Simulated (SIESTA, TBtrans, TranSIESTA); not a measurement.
# point contact of two Pt(111) tips, apexes (Pt and Pt) 3.16 Å apart as built, 3 x 3 cell (relaxed at zero bias, lead layers held): electron transport, part 2 of 2

The experiment to be met: the conductance histogram of clean platinum break junctions at 4.2 K has a large peak at 1.4 to 1.8 G0, from contacts of one atom (Measurement of the conductance of a hydrogen molecule (2002), arXiv cond-mat/0208407). Aim: how much does the transmission of point contact of two Pt(111) tips, apexes (Pt and Pt) 3.16 Å apart as built, 3 x 3 cell (relaxed at zero bias, lead layers held) hang on the level of theory, and what does each level cost? The current runs along the third cell vector; the first and last atoms are layers of the leads.

SIESTA 5.4.2, TBtrans 5.4.2 and TranSIESTA 5.4.2; PBE, numerical atomic orbitals (SZP), PseudoDojo norm-conserving files converted to PSML; other levels are named step by step (the session's first sound run).

So far, transmission at the Fermi level: step 5 (transmission at zero bias, case PBE, SZP, periodic) 0.953; step 7 (case basis SZ) 0.286. Also open channels of the lead: step 5 16.2.

## Step 8: Self-consistent junction, 0 V, case basis DZP

This step: PBE, numerical atomic orbitals (DZP), PseudoDojo norm-conserving files converted to PSML; periodic run of the junction (SIESTA 5.4.2).

Changed here: basis DZP. A smaller basis is cheaper as a rule and a larger one more complete; the conductance shows what that is worth. The electrode was run again at this level first.

File DEV.fdf:

```
SystemLabel DEV
NumberOfAtoms 71
NumberOfSpecies 1
%block ChemicalSpeciesLabel
  1 78 Pt
%endblock ChemicalSpeciesLabel
LatticeConstant 1.0 Ang
%block LatticeVectors
  8.421642 0.000000 0.000000
  4.210821 7.293356 0.000000
  0.000000 0.000000 25.851598
%endblock LatticeVectors
AtomicCoordinatesFormat Ang
%block AtomicCoordinatesAndAtomicSpecies
  0.000000 0.000000 1.146040 1
  1.403607 2.431119 1.146040 1
  2.807214 4.862237 1.146040 1
  2.807214 0.000000 1.146040 1
  4.210821 2.431119 1.146040 1
  5.614428 4.862237 1.146040 1
  5.614428 0.000000 1.146040 1
  7.018035 2.431119 1.146040 1
  8.421642 4.862237 1.146040 1
  1.403607 0.810373 3.438121 1
  2.807214 3.241491 3.438121 1
  4.210821 5.672610 3.438121 1
  4.210821 0.810373 3.438121 1
  5.614428 3.241491 3.438121 1
  7.018035 5.672610 3.438121 1
  7.018035 0.810373 3.438121 1
  8.421642 3.241491 3.438121 1
  9.825249 5.672610 3.438121 1
  2.807214 1.620746 5.730201 1
  4.210821 4.051864 5.730201 1
  5.614428 6.482983 5.730201 1
  5.614428 1.620746 5.730201 1
  7.018035 4.051864 5.730201 1
  8.421642 6.482983 5.730201 1
  8.421642 1.620746 5.730201 1
  9.825249 4.051864 5.730201 1
  11.228856 6.482983 5.730201 1
  4.219120 2.435909 7.860240 1
  5.615456 4.855817 7.859848 1
  7.012989 2.435222 7.859848 1
  5.616153 3.242489 9.884841 1
  5.614396 3.241475 13.661481 1
  4.219329 2.436028 15.684122 1
  5.613161 4.851469 15.683991 1
  7.008076 2.435404 15.683989 1
  2.807214 1.620746 17.829316 1
  4.210821 4.051864 17.829316 1
  5.614428 6.482983 17.829316 1
  5.614428 1.620746 17.829316 1
  7.018035 4.051864 17.829316 1
  8.421642 6.482983 17.829316 1
  8.421642 1.620746 17.829316 1
  9.825249 4.051864 17.829316 1
  11.228856 6.482983 17.829316 1
  0.000000 0.000000 20.121396 1
  1.403607 2.431119 20.121396 1
  2.807214 4.862237 20.121396 1
  2.807214 0.000000 20.121396 1
  4.210821 2.431119 20.121396 1
  5.614428 4.862237 20.121396 1
  5.614428 0.000000 20.121396 1
  7.018035 2.431119 20.121396 1
  8.421642 4.862237 20.121396 1
  1.403607 0.810373 22.413477 1
  2.807214 3.241491 22.413477 1
  4.210821 5.672610 22.413477 1
  4.210821 0.810373 22.413477 1
  5.614428 3.241491 22.413477 1
  7.018035 5.672610 22.413477 1
  7.018035 0.810373 22.413477 1
  8.421642 3.241491 22.413477 1
  9.825249 5.672610 22.413477 1
  2.807214 1.620746 24.705557 1
  4.210821 4.051864 24.705557 1
  5.614428 6.482983 24.705557 1
  5.614428 1.620746 24.705557 1
  7.018035 4.051864 24.705557 1
  8.421642 6.482983 24.705557 1
  8.421642 1.620746 24.705557 1
  9.825249 4.051864 24.705557 1
  11.228856 6.482983 24.705557 1
%endblock AtomicCoordinatesAndAtomicSpecies
XC.Functional GGA
XC.Authors PBE
PAO.BasisSize DZP
PAO.EnergyShift 0.01 Ry
PAO.SplitNorm 0.15
Mesh.Cutoff 300 Ry
ElectronicTemperature 300 K
Spin non-polarized
MaxSCFIterations 200
SCF.MustConverge true
SCF.DM.Tolerance 0.0001
SCF.H.Tolerance 0.001 eV
SCF.Mixer.Method Pulay
SCF.Mixer.Weight 0.05
SCF.Mixer.History 10
WriteMullikenPop 1
%block kgrid.MonkhorstPack
  4 0 0 0.0
  0 4 0 0.0
  0 0 2 0.0
%endblock kgrid.MonkhorstPack
%block TS.Elecs
  Left
  Right
%endblock TS.Elecs
%block TS.Elec.Left
  HS ELEC.TSHS
  chemical-potential Left
  semi-inf-direction -A3
  electrode-position 1
  bulk false
  Eta 0.0001 eV
  Out-of-core true
  tbt.Out-of-core false
%endblock TS.Elec.Left
%block TS.Elec.Right
  HS ELEC.TSHS
  chemical-potential Right
  semi-inf-direction +A3
  electrode-position end -1
  bulk false
  Eta 0.0001 eV
  Out-of-core true
  tbt.Out-of-core false
%endblock TS.Elec.Right
%block TS.ChemPots
  Left
  Right
%endblock TS.ChemPots
%block TS.ChemPot.Left
  mu V/2
  contour.eq
    begin
      C-Left
      T-Left
    end
%endblock TS.ChemPot.Left
%block TS.Contour.C-Left
  part circle
  from -120.0 eV + V/2 to -10 kT + V/2
  points 40
  method g-legendre
%endblock TS.Contour.C-Left
%block TS.Contour.T-Left
  part tail
  from prev to inf
  points 10
  method g-fermi
%endblock TS.Contour.T-Left
%block TS.ChemPot.Right
  mu -V/2
  contour.eq
    begin
      C-Right
      T-Right
    end
%endblock TS.ChemPot.Right
%block TS.Contour.C-Right
  part circle
  from -120.0 eV - V/2 to -10 kT - V/2
  points 40
  method g-legendre
%endblock TS.Contour.C-Right
%block TS.Contour.T-Right
  part tail
  from prev to inf
  points 10
  method g-fermi
%endblock TS.Contour.T-Right
TS.Elecs.Neglect.Principal true
TS.Contours.Eq.Pole 2.5 eV
%block TS.Contours.nEq
  neq
%endblock TS.Contours.nEq
%block TS.Contour.nEq.neq
  part line
  from -|V|/2 - 5 kT to |V|/2 + 5 kT
  delta 0.02 eV
  method mid-rule
%endblock TS.Contour.nEq.neq
SaveElectrostaticPotential true
DM.UseSaveDM true
SolutionMethod diagon
TS.HS.Save true
```

Launch:

```
$ OMP_NUM_THREADS=1 mpirun -n 8 siesta DEV.fdf > dzp.scf0.out
```

The job ended after 42 min (8 MPI ranks of Arm Neoverse N1, shared host; peak memory 2.2 GiB).

The largest force on an atom between the electrode layers is 0.99 eV/Å; atoms there that the relaxation held count too.

## Step 9: Transmission at zero bias, case basis DZP

This step: PBE, numerical atomic orbitals (DZP), PseudoDojo norm-conserving files converted to PSML; Hamiltonian of the periodic cell between leads' self-energies (TBtrans 5.4.2).

File TBT.fdf:

```
TS.Voltage 0 eV
TBT.HS DEV.TSHS
%block TBT.k
  4 0 0 0.0
  0 4 0 0.0
  0 0 1 0.0
%endblock TBT.k
%block TBT.Contour.line
  from -1.02 eV to 1.02 eV
  delta 0.04 eV
  method mid-rule
%endblock TBT.Contour.line
TBT.T.Bulk true
TBT.DOS.Gf true
TBT.T.Eig 5
TBT.Elecs.Eta 0.0001 eV
%include DEV.fdf
```

Launch:

```
$ OMP_NUM_THREADS=1 mpirun -n 8 tbtrans TBT.fdf > dzp.tbt0.out
```

The job ended after 25 min (8 MPI ranks; peak memory 1.3 GiB).

One spin. Table of transmission by energy, zero at the Fermi level:

| energy (eV) | transmission |
| --- | --- |
| -1.000 | 0.197 |
| -0.960 | 0.185 |
| -0.880 | 0.201 |
| -0.840 | 0.200 |
| -0.800 | 0.191 |
| -0.720 | 0.300 |
| -0.680 | 0.365 |
| -0.640 | 0.416 |
| -0.560 | 0.470 |
| -0.520 | 0.386 |
| -0.440 | 0.364 |
| -0.400 | 0.356 |
| -0.360 | 0.385 |
| -0.280 | 0.522 |
| -0.240 | 0.587 |
| -0.200 | 0.554 |
| -0.120 | 0.612 |
| -0.080 | 0.831 |
| -0.040 | 1.12 |
| 0.000 | 1.02 |
| 0.040 | 1.23 |
| 0.080 | 0.920 |
| 0.120 | 0.853 |
| 0.200 | 0.854 |
| 0.240 | 0.852 |
| 0.280 | 0.800 |
| 0.360 | 0.712 |
| 0.400 | 0.702 |
| 0.440 | 0.721 |
| 0.520 | 0.679 |
| 0.560 | 0.691 |
| 0.640 | 0.733 |
| 0.680 | 0.737 |
| 0.720 | 0.732 |
| 0.800 | 0.722 |
| 0.840 | 0.718 |
| 0.880 | 0.717 |
| 0.960 | 0.720 |
| 1.000 | 0.725 |

The conductance is 1.05 G0, 4.6 % over that of the case PBE, SZP, periodic. The largest eigenchannels at the Fermi level pass 0.62, 0.23 and 0.17 (means over the transverse mesh).

## Step 10: The junction at zero bias, case functional LDA

This step: LDA, numerical atomic orbitals (SZP), PseudoDojo norm-conserving files converted to PSML; periodic run of the junction (SIESTA 5.4.2).

Changed here: functional LDA. The functional moves the levels of the channel against the Fermi level. The electrode was run again at this level first.

Edit DEV.fdf of step 8 so:

```diff
@@ -86,5 +86,5 @@
 %endblock AtomicCoordinatesAndAtomicSpecies
-XC.Functional GGA
-XC.Authors PBE
-PAO.BasisSize DZP
+XC.Functional LDA
+XC.Authors PW92
+PAO.BasisSize SZP
 PAO.EnergyShift 0.01 Ry
```

Launch:

```
$ OMP_NUM_THREADS=1 mpirun -n 8 siesta DEV.fdf > lda.scf0.out
```

The job ended after 15 min (8 MPI ranks; peak memory 1.9 GiB).

The largest force on an atom between the electrode layers is 1.2 eV/Å; atoms there that the relaxation held count too.

## Step 11: T(E) at 0 V, case functional LDA

This step: LDA, numerical atomic orbitals (SZP), PseudoDojo norm-conserving files converted to PSML; Hamiltonian of the periodic cell between leads' self-energies (TBtrans 5.4.2).

TBT.fdf is that of step 9.

Launch:

```
$ OMP_NUM_THREADS=1 mpirun -n 8 tbtrans TBT.fdf > lda.tbt0.out
```

It took 8.3 min on 8 MPI ranks; peak memory 0.82 GiB.

One spin. The transmission by energy, zero at the Fermi level:

energy (eV), transmission and a bar from the least value:
```
   -1.000       0.24 #
   -0.920       0.24 #
   -0.880       0.23 
   -0.800       0.21 
   -0.720       0.30 ##
   -0.640       0.44 #######
   -0.600       0.49 ########
   -0.560       0.51 #########
   -0.520       0.42 ######
   -0.440       0.37 #####
   -0.360       0.39 #####
   -0.320       0.43 ######
   -0.240       0.59 ###########
   -0.160       0.58 ###########
   -0.120       0.62 ############
   -0.040       1.11 ##########################
    0.000       1.00 #######################
    0.040       1.24 ##############################
    0.120       0.86 ###################
    0.160       0.85 ###################
    0.240       0.85 ###################
    0.320       0.75 ################
    0.360       0.71 ##############
    0.440       0.70 ##############
    0.520       0.67 #############
    0.600       0.68 ##############
    0.640       0.72 ###############
    0.720       0.72 ###############
    0.800       0.70 ##############
    0.880       0.70 ##############
    0.920       0.70 ##############
    1.000       0.71 ##############
```

The conductance is 1.05 G0, 3.9 % over that of the case PBE, SZP, periodic. The largest eigenchannels at the Fermi level pass 0.65, 0.21 and 0.14 (means over the transverse mesh).

## Step 12: T(E) at 0 V, case transverse k mesh 1×1

This step: PBE, numerical atomic orbitals (SZP), PseudoDojo norm-conserving files converted to PSML; Hamiltonian of the periodic cell between leads' self-energies (TBtrans 5.4.2).

Changed here: transverse k mesh 1×1. Tunnelling and scattering vary across the zone, so the transverse mesh is tested.

Edit TBT.fdf of step 11 so:

```diff
@@ -3,4 +3,4 @@
 %block TBT.k
-  4 0 0 0.0
-  0 4 0 0.0
+  1 0 0 0.0
+  0 1 0 0.0
   0 0 1 0.0
```

Launch:

```
$ OMP_NUM_THREADS=1 mpirun -n 8 tbtrans TBT.fdf > gamma.tbt0.out
```

Elapsed: 55 s, on 8 MPI ranks; peak memory 0.82 GiB.

One spin. Table of transmission by energy, zero at the Fermi level:

| energy (eV) | transmission |
| --- | --- |
| -1.000 | 0.110 |
| -0.920 | 0.336 |
| -0.880 | 0.391 |
| -0.800 | 0.553 |
| -0.720 | 0.485 |
| -0.640 | 0.495 |
| -0.600 | 0.486 |
| -0.520 | 0.426 |
| -0.440 | 0.411 |
| -0.360 | 0.481 |
| -0.320 | 0.482 |
| -0.240 | 0.517 |
| -0.160 | 0.590 |
| -0.120 | 0.661 |
| -0.040 | 0.780 |
| 0.000 | 0.893 |
| 0.040 | 1.41 |
| 0.080 | 1.46 |
| 0.120 | 0.984 |
| 0.160 | 0.790 |
| 0.240 | 0.877 |
| 0.320 | 1.01 |
| 0.360 | 0.966 |
| 0.440 | 0.804 |
| 0.520 | 0.667 |
| 0.600 | 0.572 |
| 0.640 | 0.537 |
| 0.720 | 0.482 |
| 0.800 | 0.442 |
| 0.880 | 0.415 |
| 0.920 | 0.404 |
| 1.000 | 0.388 |

The conductance is 1.00 G0, within 0.5 % of that of the case PBE, SZP, periodic. That is a thermal mean; T at the Fermi level itself gives 0.893 G0. The largest eigenchannels at the Fermi level pass 0.66, 0.12 and 0.12.

## Step 13: Self-consistent junction, 0 V

This step: PBE, numerical atomic orbitals (SZP), PseudoDojo norm-conserving files converted to PSML; open system by non-equilibrium Green functions (TranSIESTA 5.4.2).

Changed here: open boundaries. A periodic run needs no contour and no self-energies in its cycle; at zero bias it agrees with the open one where the leads screen well.

Edit DEV.fdf of step 10 so:

```diff
@@ -86,4 +86,4 @@
 %endblock AtomicCoordinatesAndAtomicSpecies
-XC.Functional LDA
-XC.Authors PW92
+XC.Functional GGA
+XC.Authors PBE
 PAO.BasisSize SZP
@@ -96,4 +96,6 @@
 SCF.MustConverge true
-SCF.DM.Tolerance 0.0001
-SCF.H.Tolerance 0.001 eV
+SCF.DM.Tolerance 0.002
+SCF.H.Tolerance 0.03 eV
+TS.SCF.DM.Tolerance 0.0001
+TS.SCF.H.Tolerance 2.205e-04 Ry
 SCF.Mixer.Method Pulay
@@ -188,3 +190,5 @@
 DM.UseSaveDM true
-SolutionMethod diagon
-TS.HS.Save true
+SolutionMethod transiesta
+TS.Voltage 0 eV
+TS.SCF.dQ.Converge false
+TS.Contours.nEq.Eta 0.005 eV
```

Launch:

```
$ OMP_NUM_THREADS=1 mpirun -n 8 siesta DEV.fdf > open.scf0.out
```

Elapsed: 32 min, on 8 MPI ranks; peak memory 2.2 GiB.

The run finished with changed settings (negf = true); it serves as a test.

The cycle met its tolerances with 2.9 electrons too many, so this case is not a sound solution and its transmission is not used. The charge balance is the check that shows it.

## Step 14: Transmission at zero bias

This step: PBE, numerical atomic orbitals (SZP), PseudoDojo norm-conserving files converted to PSML; open system by non-equilibrium Green functions (TBtrans 5.4.2).

Edit TBT.fdf of step 12 so:

```diff
@@ -1,6 +1,5 @@
 TS.Voltage 0 eV
-TBT.HS DEV.TSHS
 %block TBT.k
-  1 0 0 0.0
-  0 1 0 0.0
+  4 0 0 0.0
+  0 4 0 0.0
   0 0 1 0.0
```

Launch:

```
$ OMP_NUM_THREADS=1 mpirun -n 8 tbtrans TBT.fdf > open.tbt0.out
```

Wall time 8.8 min (8 MPI ranks); peak memory 0.82 GiB.

The run finished with changed settings (negf = true); it serves as a test.

The cycle met its tolerances with 2.9 electrons too many, so this case is not a sound solution and its transmission is not used. The charge balance is the check that shows it.

The two runs compared:

| quantity | this run | sound run | difference |
| --- | --- | --- | --- |
| transmission at the Fermi level | 1.2188 | 0.95339 | 0.265 |
| conductance (G₀) | 1.2219 | 1.0058 | 0.216 |

One result that differs is the transmission at the Fermi level, 1.22 against 0.953.

## Step 15: Levels compared

This step: transmission of one junction over levels of basis, functional and code, with cost (SIESTA post-processed).

The levels are set side by side. They share one geometry, unless a row names other leads, so they differ by the settings that each row names.

Times from shared hosts; unsound rungs are left out. Ladder, by row:

| level | program | T at E_F, sum over listed spins | conductance (G0) | r.m.s. of T(E) from the first row | core-minutes, all zero-bias steps |
| --- | --- | --- | --- | --- | --- |
| PBE, SZP, periodic | TBtrans | 0.9534 | 1.006 | 0 | 200.8 |
| basis SZ | TBtrans | 0.2855 | 0.3142 | 0.4206 | 102.8 |
| basis DZP | TBtrans | 1.024 | 1.052 | 0.02319 | 561.4 |
| functional LDA | TBtrans | 0.9989 | 1.046 | 0.0177 | 196.2 |
| transverse k mesh 1×1 | TBtrans | 0.8925 | 1.004 | 0.1862 | 158.9 |

1e-10 stands for smaller values and for energies where a level's lead has no channel. Transmission against energy, zero at the Fermi level:

| energy (eV) | PBE, SZP, periodic | basis SZ | basis DZP | functional LDA | transverse k mesh 1×1 |
| --- | --- | --- | --- | --- | --- |
| -1.000 | 0.235 | 0.225 | 0.197 | 0.242 | 0.110 |
| -0.920 | 0.224 | 0.243 | 0.203 | 0.240 | 0.336 |
| -0.800 | 0.214 | 0.210 | 0.191 | 0.214 | 0.553 |
| -0.680 | 0.387 | 0.216 | 0.365 | 0.400 | 0.489 |
| -0.600 | 0.468 | 0.199 | 0.468 | 0.490 | 0.486 |
| -0.560 | 0.473 | 0.192 | 0.470 | 0.508 | 0.436 |
| -0.520 | 0.398 | 0.185 | 0.386 | 0.415 | 0.426 |
| -0.400 | 0.356 | 0.189 | 0.356 | 0.365 | 0.476 |
| -0.280 | 0.502 | 0.171 | 0.522 | 0.501 | 0.495 |
| -0.200 | 0.588 | 0.188 | 0.554 | 0.624 | 0.548 |
| -0.120 | 0.605 | 0.232 | 0.612 | 0.621 | 0.661 |
| -0.040 | 1.07 | 0.337 | 1.12 | 1.11 | 0.780 |
| 0.000 | 0.953 | 0.286 | 1.02 | 0.999 | 0.893 |
| 0.040 | 1.19 | 0.384 | 1.23 | 1.24 | 1.41 |
| 0.120 | 0.837 | 0.233 | 0.853 | 0.861 | 0.984 |
| 0.200 | 0.827 | 0.231 | 0.854 | 0.861 | 0.826 |
| 0.280 | 0.783 | 0.248 | 0.800 | 0.797 | 0.985 |
| 0.400 | 0.689 | 0.230 | 0.702 | 0.696 | 0.886 |
| 0.520 | 0.656 | 0.220 | 0.679 | 0.668 | 0.667 |
| 0.600 | 0.668 | 0.206 | 0.681 | 0.677 | 0.572 |
| 0.680 | 0.714 | 0.208 | 0.737 | 0.721 | 0.507 |
| 0.800 | 0.704 | 0.247 | 0.722 | 0.704 | 0.442 |
| 0.920 | 0.698 | 0.269 | 0.718 | 0.700 | 0.404 |
| 1.000 | 0.705 | 0.273 | 0.725 | 0.707 | 0.388 |

## Step 16: Outcome

* conductance, PBE, SZP, periodic: 1.01 G₀
* conductance, basis SZ: 0.314 G₀
* conductance, basis DZP: 1.05 G₀
* conductance, functional LDA: 1.05 G₀
* conductance, transverse k mesh 1×1: 1.00 G₀
* largest force component left on a free atom in the relaxation shown, at its settings: 0.0296 eV/Å

**Reading.** With T(E) at one k-point, a test of sampling and no level, the conductance is 1.00 G0. The conductance is 1.05 G0 by basis DZP and spans 0.314 (basis SZ) to 1.05 G0 (basis DZP) over the 4 levels of the ladder counted here; side tests aren't counted. So the choice decides the result. Against the experiment, the case PBE, SZP, periodic gives 1.01 G0, which is lower; 0 of the 5 cases fall between 1.4 and 1.8 G0. A histogram averages over many geometries, of which this is one. Among rungs that give a conductance the cost spans 103 to 561 core-minutes on shared hosts, where costs within about 30 % count as alike and the number of cycles enters too; among the ladder's rungs the cheapest within 10 % of the conductance by PBE, SZP, periodic is transverse k mesh 1×1, functional LDA or PBE, SZP, periodic, a match at the Fermi level that need not hold over the whole curve. The lower face lies in the electrode layer itself, so the junction's own Hamiltonian is kept there and the leads enter by their self-energies alone. In the case functional LDA T(E) doesn't run one way near the Fermi level; it lies from 0.83 to 1.2 within 0.08 eV. T(E) is not on one transverse mesh throughout (4×4 and 1×1), so differences between cases hold the meshes' errors too. After the relaxation the apexes stand 3.78 Å apart. Spin-orbit coupling is left out. Of the session's 20 records, 6 are not shown: repeated electrode runs and relaxations, cycles of the same form as earlier ones, some side tests of settings, or summaries that rest on unsound runs.

[Logs are printed without paths, hosts, clocks, repeated set-up lines and the standing remarks that a program may print on its own settings, such as how far it seeks lower states.]

[Hosts, paths, dates, database ids (printed as entryN), source tags and the programs' standing remarks are cut or masked in the printed files.]
